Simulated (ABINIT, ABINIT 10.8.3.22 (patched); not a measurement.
**How slowly RPA converges: CaO (Fm-3m)**

How does the RPA correlation energy of CaO (Fm-3m) approach its basis limit?

Program: ABINIT 10.8.3.22 (patched build). Level of theory: PBE and many-body steps on it, plane waves. Results are calculated unless marked as measured.

## 1. Starting point

The structure is cubic, space group Fm-3m (No. 225). Conventional cell: a = 4.807 Å, b = 4.807 Å, c = 4.807 Å, α = 90.00°, β = 90.00°, γ = 90.00°. Ca has 6 O at 2.40 Å nearest. O has 6 Ca at 2.40 Å nearest. Farther neighbours and most contacts between anions are not listed.

Structure file:

```cif
data_structure
_symmetry_space_group_name_H-M 'Fm-3m'
_symmetry_Int_Tables_number 225
_cell_length_a 4.8071
_cell_length_b 4.8071
_cell_length_c 4.8071
_cell_angle_alpha 90.000
_cell_angle_beta 90.000
_cell_angle_gamma 90.000
_cell_volume 111.08
loop_
_atom_site_label
_atom_site_type_symbol
_atom_site_symmetry_multiplicity
_atom_site_Wyckoff_symbol
_atom_site_fract_x
_atom_site_fract_y
_atom_site_fract_z
_atom_site_occupancy
Ca1 Ca 4 a 0.00000 0.00000 0.00000 1
O1 O 4 b 0.50000 0.00000 0.00000 1
```

The cell and positions are those that the Materials Project relaxed with its own functionals (PBE, PBE+U or r2SCAN), kept fixed.

## 2. Empty states on the mesh, 4×4×4 mesh, 176 bands

This step: ABINIT 10.8.3.22 (patched build); DFT, PBE, plane waves, norm-conserving pseudopotentials.

The sums over transitions need many empty states on a uniform mesh; this step solves for them.

File run.abi:

```
acell 3*1.0 Angstrom
rprim 
  -0.000000000000 2.403555696000 2.403555696000
  2.403555696000 -0.000000000000 2.403555696000
  2.403555696000 2.403555696000 -0.000000000000
ntypat 2
znucl 20 8
natom 2
typat 1 2
xred 
  0.000000000000 0.000000000000 0.000000000000
  0.500000000000 0.500000000000 0.500000000000
pp_dirpath "pseudos"
pseudos "Ca.upf, O.upf"
ecut 36
ngkpt 4 4 4
nshiftk 1
shiftk 0 0 0
kptopt 1
chksymbreak 0
iscf -2
irdden 1
istwfk *1
nband 176
nbdbuf 16
tolwfr 1e-09
nstep 60
prtvol 0
indata_prefix "in"
outdata_prefix "out"
tmpdata_prefix "tmp"
```

The run is started by

```bash
$ abinit run.abi > log
```

Numbers of over 12 decimals in the logs are rounded to 6 here.

What it wrote:

```text
.Version 10.8.3.22 of ABINIT. v10.8.2 released Aug 2026.

 Symmetries : space group Fm -3 m (#225); Bravais cF (face-center cubic)
[... echo of the input left out ...]
== DATASET  1 ==================================================================
-   mpi_nproc: 1, omp_nthreads: -1 (-1 if OMP is not activated)

--- !DatasetInfo
iteration_state: {dtset: 1, }
dimensions: {natom: 2, nkpt: 8, mband: 176, nsppol: 1, nspinor: 1, nspden: 1, mpw: 1964, }
cutoff_energies: {ecut:  36.0, pawecutdg:  -1.0, }
electrons: {nelect:   1.60000000E+01, charge:   0.00000000E+00, occopt:   1.00000000E+00, tsmear:   1.00000000E-02, }

 Real(R)+Recip(G) space primitive vectors, cartesian coordinates (Bohr,Bohr^-1):
 R(1)=  0.0000000  4.5420620  4.5420620  G(1)= -0.1100822  0.1100822  0.1100822
 R(2)=  4.5420620  0.0000000  4.5420620  G(2)=  0.1100822 -0.1100822  0.1100822
 R(3)=  4.5420620  4.5420620  0.0000000  G(3)=  0.1100822  0.1100822 -0.1100822
 Unit cell volume ucvol=  1.8740845E+02 bohr^3
 Angles (23,13,12)=  6.00000000E+01  6.00000000E+01  6.00000000E+01 degrees

 getcut: wavevector=  0.0000  0.0000  0.0000  ngfft=  36  36  36
         ecut(hartree)=     36.000   => boxcut(ratio)=   2.07500

--- Pseudopotential description ------------------------------------------------
- Ca Generated using ONCVPSP code by D. R. Hamann
- 20.00000  10.00000  171031                  znucl, zion, pspdat
12 -101130 2 -1 1766                          pspcod,pspxc,lmax,lloc,mmax
     nproj     2     2     2
  pspatm : epsatm=   12.33471919
         --- l  ekb(1:nproj) -->
             0   10.063789    0.972391
             1    3.049878    0.471799
             2   -3.406671   -1.078890
 pspatm: atomic psp has been read  and splines computed

- O Generated using ONCVPSP code by D. R. Hamann
-  8.00000   6.00000  171031                  znucl, zion, pspdat
12 -101130 2 -1 936                           pspcod,pspxc,lmax,lloc,mmax
     nproj     2     2     1
  pspatm : epsatm=    6.19545534
         --- l  ekb(1:nproj) -->
[...]
2   -1.331955
 pspatm: atomic psp has been read  and splines computed

--------------------------------------------------------------------------------

================================================================================
 prteigrs : about to open file out_EIG
 Non-SCF case, kpt    1 (  0.00000  0.00000  0.00000), residuals and eigenvalues=
  6.84E-10  6.31E-11  4.28E-10  1.77E-10  5.00E-10  4.59E-11  3.98E-10  1.05E-10
  7.08E-10  2.15E-11  2.42E-10  7.53E-10  3.75E-11  9.77E-11  4.02E-10  2.76E-10
  4.51E-10  3.92E-10  3.85E-10  4.69E-10  6.35E-10  3.34E-11  1.37E-10  1.25E-10
[...]
-1.1967E+00 -4.8954E-01 -4.8954E-01 -4.8954E-01 -3.8130E-01  1.8724E-01
  1.8724E-01  1.8724E-01  3.6161E-01  4.1644E-01  4.1644E-01  4.1644E-01
  4.7145E-01  4.7145E-01  7.3921E-01  1.0111E+00  1.0111E+00  1.0111E+00
[...]
6.3767E+00  6.4285E+00  6.4285E+00  6.4314E+00  6.4314E+00  6.4314E+00
  6.4358E+00  6.5005E+00  6.5005E+00  6.5005E+00  6.5150E+00  6.5150E+00
  6.9184E+00  6.9191E+00
 prteigrs : prtvol=0 or 1, do not print more k-points.

--- !ResultsGS
iteration_state: {dtset: 1, }
comment   : Summary of ground state results
lattice_vectors:
- [ -0.0000000,   4.5420620,   4.5420620, ]
- [  4.5420620,  -0.0000000,   4.5420620, ]
- [  4.5420620,   4.5420620,  -0.0000000, ]
lattice_lengths: [   6.42345,    6.42345,    6.42345, ]
lattice_angles: [ 60.000,  60.000,  60.000, ] # degrees, (23, 13, 12)
lattice_volume:   1.8740845E+02
convergence: {deltae:  0.000E+00, res2:  0.000E+00, residm:  9.991E-10, diffor:  0.000E+00, }
etotal    :  -5.53868824E+01
entropy   :   0.00000000E+00
fermie    :   1.87243462E-01
cartesian_stress_tensor: null
pressure_GPa: null
xred      :
- [  0.0000E+00,   0.0000E+00,   0.0000E+00, Ca]
- [  5.0000E-01,   5.0000E-01,   5.0000E-01,  O]
cartesian_forces: null
force_length_stats: {min: null, max: null, mean: null, }

 Integrated electronic density in atomic spheres:
 ------------------------------------------------
 Atom  Sphere_radius  Integrated_density
[...]
================================================================================

 ----iterations are completed or convergence reached----

 Mean square residual over all n,k,spin=   35.090E-11; max=  99.906E-11
 reduced coordinates (array xred) for    2 atoms
       0.000000000000      0.000000000000      0.000000000000
       0.500000000000      0.500000000000      0.500000000000

 cartesian coordinates (angstrom) at end:
    1      0.000000     0.000000     0.000000
    2      2.403556     2.403556     2.403556
 length scales=  1.889726125908  1.889726125908  1.889726125908 bohr
              =  1.000000000000  1.000000000000  1.000000000000 angstroms
 prteigrs : about to open file out_EIG
 Eigenvalues (hartree) for nkpt=   8  k points:
 kpt#   1, nband=176, wtk=  0.01563, kpt=  0.0000  0.0000  0.0000 (reduced coord)
[...]
6.24266    6.24266    6.37668    6.42848    6.42848    6.43143    6.43143    6.43143
   6.43580    6.50054    6.50054    6.50054    6.51496    6.51496    6.91836    6.91911
 prteigrs : prtvol=0 or 1, do not print more k-points.

== END DATASET(S) ==============================================================
================================================================================

 -outvars: echo values of variables after computation  --------
            nband         176
             nkpt           8
          spgroup         225
 [... the other variables as echoed above ...]

 Calculation completed.
```

The job ended after 57 s (1 MPI rank of Arm Neoverse V2, shared host; peak memory 0.1 GiB).

This step gave:

- gap: 3.662 eV
- k of the valence top: 0, 0, 0
- k of the conduction bottom: 0.5, 0.5, 0
- least direct gap: 4.035 eV
- k points computed: 8
- lowest point of the top converged band, above the valence top: 164.7764 eV

On this mesh the gap is 3.662 eV.

The density comes from a self-consistent run that is not shown.

## 3. RPA energy: 4×4×4 mesh, 33 bands, screening to 65.3 eV

The RPA dielectric matrix is built and inverted for each q.

This step: RPA screening on PBE, plane waves, norm-conserving pseudopotentials.

run.abi, as its differences from that of step 2:

```diff
@@ -20,10 +20,15 @@
 chksymbreak 0
-iscf -2
-irdden 1
 istwfk *1
-nband 176
-nbdbuf 16
-tolwfr 1e-09
-nstep 60
-prtvol 0
+occopt 1
+irdwfk 1
+optdriver 3
+nband 33
+ecuteps 2.4
+inclvkb 2
+awtr 1
+symchi 1
+gwcalctyp 1
+nfreqre 0
+nfreqim 8
+gwrpacorr 1
 indata_prefix "in"
```

The run is started by

```bash
$ abinit run.abi > log
```

What it wrote:

```text
.Version 10.8.3.22 of ABINIT. v10.8.2 released Aug 2026.

 Symmetries : space group Fm -3 m (#225); Bravais cF (face-center cubic)
[... echo of the input left out ...]
== DATASET  1 ==================================================================
-   mpi_nproc: 1, omp_nthreads: -1 (-1 if OMP is not activated)

--- !DatasetInfo
iteration_state: {dtset: 1, }
dimensions: {natom: 2, nkpt: 8, mband: 33, nsppol: 1, nspinor: 1, nspden: 1, mpw: 1964, }
cutoff_energies: {ecut:  36.0, pawecutdg:  -1.0, }
electrons: {nelect:   1.60000000E+01, charge:   0.00000000E+00, occopt:   1.00000000E+00, tsmear:   1.00000000E-02, }

 SCREENING: Calculation of the susceptibility and dielectric matrices

 Based on a program developped by R.W. Godby, V. Olevano, G. Onida, and L. Reining.
 Incorporated in ABINIT by V. Olevano, G.-M. Rignanese, and M. Torrent.
.Using double precision arithmetic ; gwpc =  8

[... cell and pseudopotentials left out ...]
--------------------------------------------------------------------------------

 ==== K-mesh for the wavefunctions ====
 Number of points in the irreducible wedge :     8
[... list of points left out ...]
 Together with 48 symmetry operations and time-reversal symmetry
 yields    64 points in the full Brillouin Zone.

 ==== Q-mesh for the screening function ====
 Number of points in the irreducible wedge :     8
[... list of points left out ...]
 Together with 48 symmetry operations and time-reversal symmetry
 yields    64 points in the full Brillouin Zone.

 setmesh: FFT mesh size selected  =    24x   24x   24
          total number of points  =        13824

 vcoul_init : cutoff-mode = AUXILIARY_FUNCTION
 q-points for optical limit:   1
     1)      0.000010    0.000020    0.000030

- screening: taking advantage of time-reversal symmetry
- Maximum band index for partially occupied states nbvw = 8
- Remaining bands to be divided among processors   nbcw = 25
- Number of bands treated by each node ~25

 Number of electrons calculated from density =   16.0000; Expected =   16.0000
 average of density, n =  0.085375
 r_s =    1.4088
 omega_plasma =   28.1852 [eV]

 calculating chi0 at frequencies [eV] :
  1    0.000000E+00    0.000000E+00
  2    0.000000E+00    1.343289E+03
  3    0.000000E+00    2.404413E+02
[...]
8    0.000000E+00    3.079585E+00
  9    0.000000E+00    5.512287E-01

--------------------------------------------------------------------------------
  q-point number  1        q = ( 0.000000, 0.000000, 0.000000) [r.l.u.]
--------------------------------------------------------------------------------
[... chi0 elements left out ...]
  [... further frequencies ...]

 For q-point:  0.000010 0.000020 0.000030
  dielectric constant =   3.7694
  dielectric constant without local fields =   4.0180

  Average fulfillment of the sum rule on Im[epsilon] for q-point    1 :     45.30  [%]
[... wings left out ...]
  q-point number  2        q = ( 0.250000, 0.000000, 0.000000) [r.l.u.]
--------------------------------------------------------------------------------
[... chi0 elements left out ...]
  [... further frequencies ...]

  Average fulfillment of the sum rule on Im[epsilon] for q-point    2 :     63.60  [%]

 [... 6 further q-points ...]
```

Elapsed: 6.5 s, on 1 MPI rank; peak memory 0.13 GiB.

Numbers from this step:

```yaml
eps_infinity_with_local_fields_on_this_mesh_along_the_program_s_q_direction: 3.769
the_same_without_local_fields: 4.018
plasma_frequency: 28.19 eV
plane_waves_in_the_screening_matrix: 27
rpa_correlation_energy: -8.473 eV
```

Local fields lower ε∞ by 6 %. On a Γ-centred mesh this coarse the value itself is usually too large, while a short band sum pulls it down.

## 4. RPA energy: 4×4×4 mesh, 61 bands, screening to 108.8 eV

run.abi, as its differences from that of step 3:

```diff
@@ -24,4 +24,4 @@
 optdriver 3
-nband 33
-ecuteps 2.4
+nband 61
+ecuteps 4
 inclvkb 2
```

The run is started by

```bash
$ abinit run.abi > log
```

What it wrote:

```text
.Version 10.8.3.22 of ABINIT. v10.8.2 released Aug 2026.

 Symmetries : space group Fm -3 m (#225); Bravais cF (face-center cubic)
[... echo of the input left out ...]
== DATASET  1 ==================================================================
-   mpi_nproc: 1, omp_nthreads: -1 (-1 if OMP is not activated)

--- !DatasetInfo
iteration_state: {dtset: 1, }
dimensions: {natom: 2, nkpt: 8, mband: 61, nsppol: 1, nspinor: 1, nspden: 1, mpw: 1964, }
cutoff_energies: {ecut:  36.0, pawecutdg:  -1.0, }
electrons: {nelect:   1.60000000E+01, charge:   0.00000000E+00, occopt:   1.00000000E+00, tsmear:   1.00000000E-02, }

 SCREENING: Calculation of the susceptibility and dielectric matrices

 Based on a program developped by R.W. Godby, V. Olevano, G. Onida, and L. Reining.
 Incorporated in ABINIT by V. Olevano, G.-M. Rignanese, and M. Torrent.
.Using double precision arithmetic ; gwpc =  8

[... cell and pseudopotentials left out ...]
--------------------------------------------------------------------------------

 ==== K-mesh for the wavefunctions ====
 Number of points in the irreducible wedge :     8
[...]
- Number of bands treated by each node ~53

 Number of electrons calculated from density =   16.0000; Expected =   16.0000
 average of density, n =  0.085375
 r_s =    1.4088
 omega_plasma =   28.1852 [eV]

 calculating chi0 at frequencies [eV] :
  1    0.000000E+00    0.000000E+00
  2    0.000000E+00    1.343289E+03
  3    0.000000E+00    2.404413E+02
[...]
8    0.000000E+00    3.079585E+00
  9    0.000000E+00    5.512287E-01

--------------------------------------------------------------------------------
  q-point number  1        q = ( 0.000000, 0.000000, 0.000000) [r.l.u.]
--------------------------------------------------------------------------------
[... chi0 elements left out ...]
  [... further frequencies ...]

 For q-point:  0.000010 0.000020 0.000030
  dielectric constant =   3.7019
  dielectric constant without local fields =   4.0369

  Average fulfillment of the sum rule on Im[epsilon] for q-point    1 :     63.55  [%]
[... wings left out ...]
  q-point number  2        q = ( 0.250000, 0.000000, 0.000000) [r.l.u.]
--------------------------------------------------------------------------------
[... chi0 elements left out ...]
  [... further frequencies ...]

  Average fulfillment of the sum rule on Im[epsilon] for q-point    2 :     75.06  [%]

 [... 6 further q-points ...]
```

Elapsed: 14 s, on 1 MPI rank; peak memory 0.18 GiB.

Numbers from this step:

- ε∞ with local fields, on this mesh, along the program's q direction: 3.702
- the same without local fields: 4.037
- plasma frequency: 28.19 eV
- plane waves in the screening matrix: 65
- RPA correlation energy: -14.42 eV

## 5. RPA energy: 4×4×4 mesh, 106 bands, screening to 163.3 eV

run.abi, as its differences from that of step 4:

```diff
@@ -24,4 +24,4 @@
 optdriver 3
-nband 61
-ecuteps 4
+nband 106
+ecuteps 6
 inclvkb 2
```

The run is started by

```bash
$ abinit run.abi > log
```

What it wrote:

```text
.Version 10.8.3.22 of ABINIT. v10.8.2 released Aug 2026.

 Symmetries : space group Fm -3 m (#225); Bravais cF (face-center cubic)
[... echo of the input left out ...]
== DATASET  1 ==================================================================
-   mpi_nproc: 1, omp_nthreads: -1 (-1 if OMP is not activated)

--- !DatasetInfo
iteration_state: {dtset: 1, }
dimensions: {natom: 2, nkpt: 8, mband: 106, nsppol: 1, nspinor: 1, nspden: 1, mpw: 1964, }
cutoff_energies: {ecut:  36.0, pawecutdg:  -1.0, }
[...]
[... chi0 elements left out ...]
  [... further frequencies ...]

 For q-point:  0.000010 0.000020 0.000030
  dielectric constant =   3.6854
  dielectric constant without local fields =   4.0408

  Average fulfillment of the sum rule on Im[epsilon] for q-point    1 :     75.15  [%]
[... wings left out ...]
  q-point number  2        q = ( 0.250000, 0.000000, 0.000000) [r.l.u.]
--------------------------------------------------------------------------------
[... chi0 elements left out ...]
  [... further frequencies ...]

  Average fulfillment of the sum rule on Im[epsilon] for q-point    2 :     82.35  [%]

 [... 6 further q-points ...]
```

The job ended after 44 s (1 MPI rank; peak memory 0.3 GiB).

Numbers from this step:

```yaml
eps_infinity_with_local_fields_on_this_mesh_along_the_program_s_q_direction: 3.685
the_same_without_local_fields: 4.041
plasma_frequency: 28.19 eV
plane_waves_in_the_screening_matrix: 137
rpa_correlation_energy: -19.12 eV
```

## 6. RPA energy: 4×4×4 mesh, 160 bands, screening to 215 eV

run.abi, as its differences from that of step 5:

```diff
@@ -24,4 +24,4 @@
 optdriver 3
-nband 106
-ecuteps 6
+nband 160
+ecuteps 7.9
 inclvkb 2
```

The run is started by

```bash
$ abinit run.abi > log
```

What it wrote:

```text
.Version 10.8.3.22 of ABINIT. v10.8.2 released Aug 2026.

 Symmetries : space group Fm -3 m (#225); Bravais cF (face-center cubic)
[... echo of the input left out ...]
== DATASET  1 ==================================================================
-   mpi_nproc: 1, omp_nthreads: -1 (-1 if OMP is not activated)

--- !DatasetInfo
iteration_state: {dtset: 1, }
dimensions: {natom: 2, nkpt: 8, mband: 160, nsppol: 1, nspinor: 1, nspden: 1, mpw: 1964, }
cutoff_energies: {ecut:  36.0, pawecutdg:  -1.0, }
[...]
[... chi0 elements left out ...]
  [... further frequencies ...]

 For q-point:  0.000010 0.000020 0.000030
  dielectric constant =   3.6835
  dielectric constant without local fields =   4.0417

  Average fulfillment of the sum rule on Im[epsilon] for q-point    1 :     82.29  [%]
[... wings left out ...]
  q-point number  2        q = ( 0.250000, 0.000000, 0.000000) [r.l.u.]
--------------------------------------------------------------------------------
[... chi0 elements left out ...]
  [... further frequencies ...]

  Average fulfillment of the sum rule on Im[epsilon] for q-point    2 :     86.51  [%]

 [... 6 further q-points ...]
```

Elapsed: 94 s, on 1 MPI rank; peak memory 0.41 GiB.

This step gave:

| Quantity | Value |
| --- | --- |
| ε∞ with local fields, on this mesh, along the program's q direction | 3.683 |
| the same without local fields | 4.042 |
| plasma frequency | 28.19 eV |
| plane waves in the screening matrix | 181 |
| RPA correlation energy | -21.34 eV |

## 7. RPA energy: 4×4×4 mesh, 61 bands, screening to 136.1 eV, 14 frequencies

run.abi, as its differences from that of step 6:

```diff
@@ -24,4 +24,4 @@
 optdriver 3
-nband 160
-ecuteps 7.9
+nband 61
+ecuteps 5
 inclvkb 2
@@ -31,3 +31,3 @@
 nfreqre 0
-nfreqim 8
+nfreqim 14
 gwrpacorr 1
```

The run is started by

```bash
$ abinit run.abi > log
```

What it wrote:

```text
.Version 10.8.3.22 of ABINIT. v10.8.2 released Aug 2026.

 Symmetries : space group Fm -3 m (#225); Bravais cF (face-center cubic)
[... echo of the input left out ...]
== DATASET  1 ==================================================================
-   mpi_nproc: 1, omp_nthreads: -1 (-1 if OMP is not activated)

--- !DatasetInfo
iteration_state: {dtset: 1, }
dimensions: {natom: 2, nkpt: 8, mband: 61, nsppol: 1, nspinor: 1, nspden: 1, mpw: 1964, }
cutoff_energies: {ecut:  36.0, pawecutdg:  -1.0, }
[...]
[... chi0 elements left out ...]
  [... further frequencies ...]

 For q-point:  0.000010 0.000020 0.000030
  dielectric constant =   3.6837
  dielectric constant without local fields =   4.0369

  Average fulfillment of the sum rule on Im[epsilon] for q-point    1 :     61.38  [%]
[... wings left out ...]
  q-point number  2        q = ( 0.250000, 0.000000, 0.000000) [r.l.u.]
--------------------------------------------------------------------------------
[... chi0 elements left out ...]
  [... further frequencies ...]

  Average fulfillment of the sum rule on Im[epsilon] for q-point    2 :     74.20  [%]

 [... 6 further q-points ...]
```

It took 26 s on 1 MPI rank; peak memory 0.19 GiB.

Numbers from this step:

* ε∞ with local fields, on this mesh, along the program's q direction: 3.684
* the same without local fields: 4.037
* plasma frequency: 28.19 eV
* plane waves in the screening matrix: 113
* RPA correlation energy: -16.25 eV

## 8. The rungs together

Times are wall times on 1 MPI rank of Arm Neoverse V2, shared host, good to a factor of about two.

```tsv
bands	cutoff (eV)	plane waves	frequencies	E_c (eV/atom)	time
33	65.3	27	8	-4.236	6.5 s
61	108.8	65	8	-7.208	14 s
106	163.3	137	8	-9.560	44 s
160	215	181	8	-10.672	94 s
61	136.1	113	14	-8.127	26 s
```

## 9. Summary of results

```json
{"4×4×4 mesh, 33 bands, screening to 65.3 eV": "-4.236 eV/atom", "4×4×4 mesh, 61 bands, screening to 108.8 eV": "-7.208 eV/atom", "4×4×4 mesh, 106 bands, screening to 163.3 eV": "-9.560 eV/atom", "4×4×4 mesh, 160 bands, screening to 215 eV": "-10.672 eV/atom", "limit by the two highest rungs": "-12.85 eV/atom"}
```

In words: Rows off the diagonal of bands and cutoff are checks and stay out of the ladder. The energy is still falling: −1.112 eV/atom over the last rung. A line in cutoff^(−3/2) puts the limit near -12.85 eV/atom, 20 % beyond the top rung; the pair below gives -12.36, so the estimate is rough. The value holds the valence electrons of these pseudopotentials alone, on one mesh; differences between structures converge far faster than the total.

[Paths, hosts, dates, memory and timing lines, banners, echoed tables and standing remarks are left out of the program output.]

[Logs are printed without paths, hosts, clocks, repeated set-up lines and the standing remarks that a program may print on its own settings, such as how far it seeks lower states.]

[Runs of the session that timed out or met a known fault of the program may be left out.]

[Hosts, paths, dates, database ids (printed as entryN), source tags and the programs' standing remarks are cut or masked in the printed files.]

[G0W0 gaps are taken among the corrected bands and points alone; a level outside them can change the order at an edge.]

[Where the unnamed code stands beside ABINIT at settings called matched, ABINIT's density can come from a denser mesh and the files from another edition; pairs whose starting gaps differed by over 0.03 eV were left out, so agreement reads better than it is.]
